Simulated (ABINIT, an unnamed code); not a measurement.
# How the form of the self-energy moves the gap of NaH (Fm-3m), part 2 of 2

How much does the gap of NaH (Fm-3m) depend on the approximation to the self-energy?

ABINIT 10.8.3.22 (patched build); PBE and many-body steps on it, plane waves. Known limits of the many-body steps: not at the basis limit; coarse k mesh.

So far. Step 5 (G0W0, Hybertsen-Louie plasmon pole): Against G0W0 in ABINIT (4×4×4 mesh, 38 bands, screening to 141.5 eV, Godby-Needs plasmon pole), the gap moves by +0.306 eV. Step 6 (G0W0, von der Linden-Horsch plasmon pole): Against G0W0 in ABINIT (4×4×4 mesh, 38 bands, screening to 141.5 eV, Godby-Needs plasmon pole), the gap moves by +0.224 eV.

## Step 7: One-shot COHSEX

This step: one-shot COHSEX on PBE, plane waves, norm-conserving pseudopotentials.

The input, run.abi:

```
acell 3*1.0 Angstrom
rprim 
  -0.000000000000 2.386421665200 2.386421665200
  2.386421665200 -0.000000000000 2.386421665200
  2.386421665200 2.386421665200 -0.000000000000
ntypat 2
znucl 11 1
natom 2
typat 1 2
xred 
  0.000000000000 0.000000000000 0.000000000000
  0.500000000000 0.500000000000 0.500000000000
pp_dirpath "pseudos"
pseudos "Na.upf, H.upf"
ecut 38
ngkpt 4 4 4
nshiftk 1
shiftk 0 0 0
kptopt 1
chksymbreak 0
istwfk *1
occopt 1
irdwfk 1
optdriver 4
nband 38
gwcalctyp 7
ecutsigx 38
symsigma 1
nkptgw 3
kptgw 
  -0.2500000000 0.5000000000 0.2500000000
  0.5000000000 0.0000000000 0.0000000000
  0.0000000000 0.0000000000 0.0000000000
bdgw 
  4 7
  3 7
  2 9
ecuteps 5.2
irdscr 1
indata_prefix "in"
outdata_prefix "out"
tmpdata_prefix "tmp"
```

On the command line:

```console
> abinit run.abi > log
```

Numbers of over 12 decimals in the logs are rounded to 6 here.

What it wrote:

```text
.Version 10.8.3.22 of ABINIT. v10.8.2 released Aug 2026.

 Symmetries : space group Fm -3 m (#225); Bravais cF (face-center cubic)
[... echo of the input left out ...]
== DATASET  1 ==================================================================
-   mpi_nproc: 1, omp_nthreads: -1 (-1 if OMP is not activated)

--- !DatasetInfo
iteration_state: {dtset: 1, }
dimensions: {natom: 2, nkpt: 8, mband: 38, nsppol: 1, nspinor: 1, nspden: 1, mpw: 2085, }
cutoff_energies: {ecut:  38.0, pawecutdg:  -1.0, }
[...]
Band     E0 <VxcDFT>   SigX SigC(E0)      Z dSigC/dE  Sig(E)    E-E0       E
[...]
8  15.444  -6.474  -1.257  -4.897   1.000   0.000  -6.154   0.320  15.764
        9  15.444  -6.474  -1.257  -4.897   1.000   0.000  -6.154   0.320  15.764

== END DATASET(S) ==============================================================
================================================================================

 -outvars: echo values of variables after computation  --------
           etotal      0.0000000000E+00
            nband          38
             nkpt           8
          spgroup         225
 [... the other variables as echoed above ...]

 Calculation completed.
```

This step gave:

```yaml
quasiparticle_gap_on_the_points_computed: 7.375 eV
starting_gap_on_the_mesh: 3.829 eV
k_of_the_valence_top: -0.25, 0.5, 0.25
k_of_the_conduction_bottom: 0.5, 0, 0
least_direct_quasiparticle_gap_on_the_computed_points: 8.298 eV
```

Against G0W0 in ABINIT (4×4×4 mesh, 38 bands, screening to 141.5 eV, Godby-Needs plasmon pole), the gap moves by +1.379 eV.

## Step 8: One-shot Hartree-Fock

This step: one-shot Hartree-Fock on PBE, plane waves, norm-conserving pseudopotentials.

run.abi: that of step 7 with these lines changed.

```diff
@@ -24,4 +24,4 @@
 optdriver 4
-nband 38
-gwcalctyp 7
+nband 9
+gwcalctyp 5
 ecutsigx 38
@@ -37,4 +37,4 @@
   2 9
-ecuteps 5.2
-irdscr 1
+ixc_sigma 40
+fftgw 31
 indata_prefix "in"
```

On the command line:

```console
> abinit run.abi > log
```

What it wrote:

```text
.Version 10.8.3.22 of ABINIT. v10.8.2 released Aug 2026.

 Symmetries : space group Fm -3 m (#225); Bravais cF (face-center cubic)
[... echo of the input left out ...]
== DATASET  1 ==================================================================
-   mpi_nproc: 1, omp_nthreads: -1 (-1 if OMP is not activated)

--- !DatasetInfo
iteration_state: {dtset: 1, }
dimensions: {natom: 2, nkpt: 8, mband: 9, nsppol: 1, nspinor: 1, nspden: 1, mpw: 2085, }
cutoff_energies: {ecut:  38.0, pawecutdg:  -1.0, }
[...]
Band     E0 <VxcDFT>   SigX SigC(E0)      Z dSigC/dE  Sig(E)    E-E0       E
[...]
8  15.444  -6.474  -1.257   0.000   1.000   0.000  -1.257   5.217  20.661
        9  15.444  -6.474  -1.257   0.000   1.000   0.000  -1.257   5.217  20.661

== END DATASET(S) ==============================================================
================================================================================

 -outvars: echo values of variables after computation  --------
           etotal      0.0000000000E+00
            nband           9
             nkpt           8
          spgroup         225
 [... the other variables as echoed above ...]

 Calculation completed.
```

This step gave:

```yaml
quasiparticle_gap_on_the_points_computed: 11.29 eV
starting_gap_on_the_mesh: 3.829 eV
k_of_the_valence_top: -0.25, 0.5, 0.25
k_of_the_conduction_bottom: 0.5, 0, 0
least_direct_quasiparticle_gap_on_the_computed_points: 12.51 eV
```

Against G0W0 in ABINIT (4×4×4 mesh, 38 bands, screening to 141.5 eV, Godby-Needs plasmon pole), the gap moves by +5.289 eV.

## Step 9: Screening, 4×4×4 mesh, 38 bands, screening to 141.5 eV

This step: RPA screening on PBE, plane waves, norm-conserving pseudopotentials.

run.abi: that of step 8 with these lines changed.

```diff
@@ -23,18 +23,14 @@
 irdwfk 1
-optdriver 4
-nband 9
-gwcalctyp 5
-ecutsigx 38
-symsigma 1
-nkptgw 3
-kptgw 
-  -0.2500000000 0.5000000000 0.2500000000
-  0.5000000000 0.0000000000 0.0000000000
-  0.0000000000 0.0000000000 0.0000000000
-bdgw 
-  4 7
-  3 7
-  2 9
-ixc_sigma 40
-fftgw 31
+optdriver 3
+nband 38
+ecuteps 5.2
+inclvkb 2
+awtr 1
+symchi 1
+gwcalctyp 2
+nfreqre 16
+freqremax 40 eV
+nfreqim 8
+spmeth 1
+nomegasf 120
 indata_prefix "in"
```

On the command line:

```console
> abinit run.abi > log
```

What it wrote:

```text
.Version 10.8.3.22 of ABINIT. v10.8.2 released Aug 2026.

 Symmetries : space group Fm -3 m (#225); Bravais cF (face-center cubic)
[... echo of the input left out ...]
== DATASET  1 ==================================================================
-   mpi_nproc: 1, omp_nthreads: -1 (-1 if OMP is not activated)

--- !DatasetInfo
iteration_state: {dtset: 1, }
dimensions: {natom: 2, nkpt: 8, mband: 38, nsppol: 1, nspinor: 1, nspden: 1, mpw: 2085, }
cutoff_energies: {ecut:  38.0, pawecutdg:  -1.0, }
electrons: {nelect:   1.00000000E+01, charge:   0.00000000E+00, occopt:   1.00000000E+00, tsmear:   1.00000000E-02, }

 SCREENING: Calculation of the susceptibility and dielectric matrices

 Based on a program developped by R.W. Godby, V. Olevano, G. Onida, and L. Reining.
 Incorporated in ABINIT by V. Olevano, G.-M. Rignanese, and M. Torrent.
.Using double precision arithmetic ; gwpc =  8

[... cell and pseudopotentials left out ...]
--------------------------------------------------------------------------------

 ==== K-mesh for the wavefunctions ====
 Number of points in the irreducible wedge :     8
[... list of points left out ...]
 Together with 48 symmetry operations and time-reversal symmetry
 yields    64 points in the full Brillouin Zone.

 ==== Q-mesh for the screening function ====
 Number of points in the irreducible wedge :     8
[... list of points left out ...]
 Together with 48 symmetry operations and time-reversal symmetry
 yields    64 points in the full Brillouin Zone.

 setmesh: FFT mesh size selected  =    24x   24x   24
          total number of points  =        13824

 vcoul_init : cutoff-mode = AUXILIARY_FUNCTION
 q-points for optical limit:   1
     1)      0.000010    0.000020    0.000030

- screening: taking advantage of time-reversal symmetry
- Maximum band index for partially occupied states nbvw = 5
- Remaining bands to be divided among processors   nbcw = 33
- Number of bands treated by each node ~33

 Number of electrons calculated from density =   10.0000; Expected =   10.0000
 average of density, n =  0.054517
 r_s =    1.6360
 omega_plasma =   22.5228 [eV]

 calculating chi0 at frequencies [eV] :
  1    0.000000E+00    0.000000E+00
  2    2.666667E+00    0.000000E+00
  3    5.333333E+00    0.000000E+00
[...]
23    0.000000E+00    5.736154E+01
 24    0.000000E+00    8.076567E+01

--------------------------------------------------------------------------------
  q-point number  1        q = ( 0.000000, 0.000000, 0.000000) [r.l.u.]
--------------------------------------------------------------------------------
[... chi0 elements left out ...]
  [... further frequencies ...]

 No. of calculated frequencies >  15, stop printing
 For q-point:  0.000010 0.000020 0.000030
  dielectric constant =   2.8956
  dielectric constant without local fields =   3.2062

  Average fulfillment of the sum rule on Im[epsilon] for q-point    1 :     41.17  [%]
[... wings left out ...]
  q-point number  2        q = ( 0.250000, 0.000000, 0.000000) [r.l.u.]
--------------------------------------------------------------------------------
[... chi0 elements left out ...]
  [... further frequencies ...]

 No. of calculated frequencies >  15, stop printing
  Average fulfillment of the sum rule on Im[epsilon] for q-point    2 :     53.72  [%]

 [... 6 further q-points ...]
```

Numbers from this step:

| Quantity | Value |
| --- | --- |
| ε∞ with local fields, on this mesh, along the program's q direction | 2.896 |
| the same without local fields | 3.206 |
| plasma frequency | 22.52 eV |
| plane waves in the screening matrix | 113 |

## Step 10: G0W0, contour deformation

This step: G0W0 on PBE, plane waves, norm-conserving pseudopotentials.

run.abi: that of step 9 with these lines changed.

```diff
@@ -23,14 +23,18 @@
 irdwfk 1
-optdriver 3
+optdriver 4
 nband 38
+gwcalctyp 2
+ecutsigx 38
+symsigma 1
+nkptgw 3
+kptgw 
+  -0.2500000000 0.5000000000 0.2500000000
+  0.5000000000 0.0000000000 0.0000000000
+  0.0000000000 0.0000000000 0.0000000000
+bdgw 
+  4 7
+  3 7
+  2 9
 ecuteps 5.2
-inclvkb 2
-awtr 1
-symchi 1
-gwcalctyp 2
-nfreqre 16
-freqremax 40 eV
-nfreqim 8
-spmeth 1
-nomegasf 120
+irdscr 1
 indata_prefix "in"
```

On the command line:

```console
> abinit run.abi > log
```

What it wrote:

```text
.Version 10.8.3.22 of ABINIT. v10.8.2 released Aug 2026.

 Symmetries : space group Fm -3 m (#225); Bravais cF (face-center cubic)
[... echo of the input left out ...]
== DATASET  1 ==================================================================
-   mpi_nproc: 1, omp_nthreads: -1 (-1 if OMP is not activated)

--- !DatasetInfo
iteration_state: {dtset: 1, }
dimensions: {natom: 2, nkpt: 8, mband: 38, nsppol: 1, nspinor: 1, nspden: 1, mpw: 2085, }
cutoff_energies: {ecut:  38.0, pawecutdg:  -1.0, }
[...]
Band     E0 <VxcDFT>   SigX SigC(E0)      Z dSigC/dE  Sig(E)    E-E0       E
[...]
9  15.444  -6.474  -1.257  -4.281   0.871  -0.149  -5.659   0.815  16.259
        9   0.000   0.000   0.000  -0.687   0.000   0.000  -0.598  -0.598  -0.598

== END DATASET(S) ==============================================================
================================================================================

 -outvars: echo values of variables after computation  --------
           etotal      0.0000000000E+00
            nband          38
             nkpt           8
          spgroup         225
 [... the other variables as echoed above ...]

 Calculation completed.
```

Numbers from this step:

* G0W0 gap on the points computed: 5.956 eV
* starting gap on the mesh: 3.829 eV
* k of the valence top: -0.25, 0.5, 0.25
* k of the conduction bottom: 0.5, 0, 0
* least direct G0W0 gap on the computed points: 6.889 eV

Against G0W0 in ABINIT (4×4×4 mesh, 38 bands, screening to 141.5 eV, Godby-Needs plasmon pole), the gap moves by −0.040 eV.

## Step 11: The runs together

```csv
run,mesh,bands,screening cutoff (eV),DFT gap (eV),gap on the mesh (eV),direct (eV),ε∞ used
"G0W0, Godby-Needs plasmon pole",4×4×4,38,141.5,3.829,5.996,6.955,2.88
"G0W0, Hybertsen-Louie plasmon pole",4×4×4,38,141.5,3.829,6.302,7.297,2.88
"G0W0, von der Linden-Horsch plasmon pole",4×4×4,38,141.5,3.829,6.220,7.236,2.88
one-shot COHSEX,4×4×4,38,141.5,3.829,7.375,8.298,2.88
one-shot Hartree-Fock,4×4×4,-,-,3.829,11.285,12.506,-
"G0W0, contour deformation",4×4×4,38,141.5,3.829,5.956,6.889,2.90
```

## Step 12: Results

| Quantity | Value |
| --- | --- |
| G0W0, Godby-Needs plasmon pole | 5.996 eV |
| G0W0, Hybertsen-Louie plasmon pole | 6.302 eV |
| G0W0, von der Linden-Horsch plasmon pole | 6.220 eV |
| one-shot COHSEX | 7.375 eV |
| one-shot Hartree-Fock | 11.285 eV |
| G0W0, contour deformation | 5.956 eV |
| known limits | not at the basis limit; coarse k mesh |

What this shows: G0W0, Hybertsen-Louie plasmon pole: +0.306 eV against G0W0, Godby-Needs plasmon pole. G0W0, von der Linden-Horsch plasmon pole: +0.224 eV against G0W0, Godby-Needs plasmon pole. One-shot COHSEX: +1.379 eV against G0W0, Godby-Needs plasmon pole. One-shot Hartree-Fock: +5.289 eV against G0W0, Godby-Needs plasmon pole. G0W0, contour deformation: −0.040 eV against G0W0, Godby-Needs plasmon pole. Bare exchange alone opens the gap to 11.29 eV; against G0W0, correlation takes back 5.29 eV. Static COHSEX lies above G0W0: it lacks the factor Z and overstates the Coulomb hole of the filled states. Bands and cutoff are finite, so the gap is not at the basis limit. The miss can reach some tenths of an eV and take either sign; the mesh is an error of its own. In the G0W0 runs levels were corrected at 3 k points alone, so a gap called «on the mesh» is the least over those, and an edge elsewhere would be missed. The 4×4×4 mesh is coarse for this cell, which bears on the long-range parts of exchange and screening.

[Paths, hosts, dates, memory and timing lines, banners, echoed tables and standing remarks are left out of the program output.]

[Logs are printed without paths, hosts, clocks, repeated set-up lines and the standing remarks that a program may print on its own settings, such as how far it seeks lower states.]

[Runs of the session that timed out or met a known fault of the program may be left out.]

[Hosts, paths, dates, database ids (printed as entryN), source tags and the programs' standing remarks are cut or masked in the printed files.]

[G0W0 gaps are taken among the corrected bands and points alone; a level outside them can change the order at an edge.]

[Where the unnamed code stands beside ABINIT at settings called matched, ABINIT's density can come from a denser mesh and the files from another edition; pairs whose starting gaps differed by over 0.03 eV were left out, so agreement reads better than it is.]
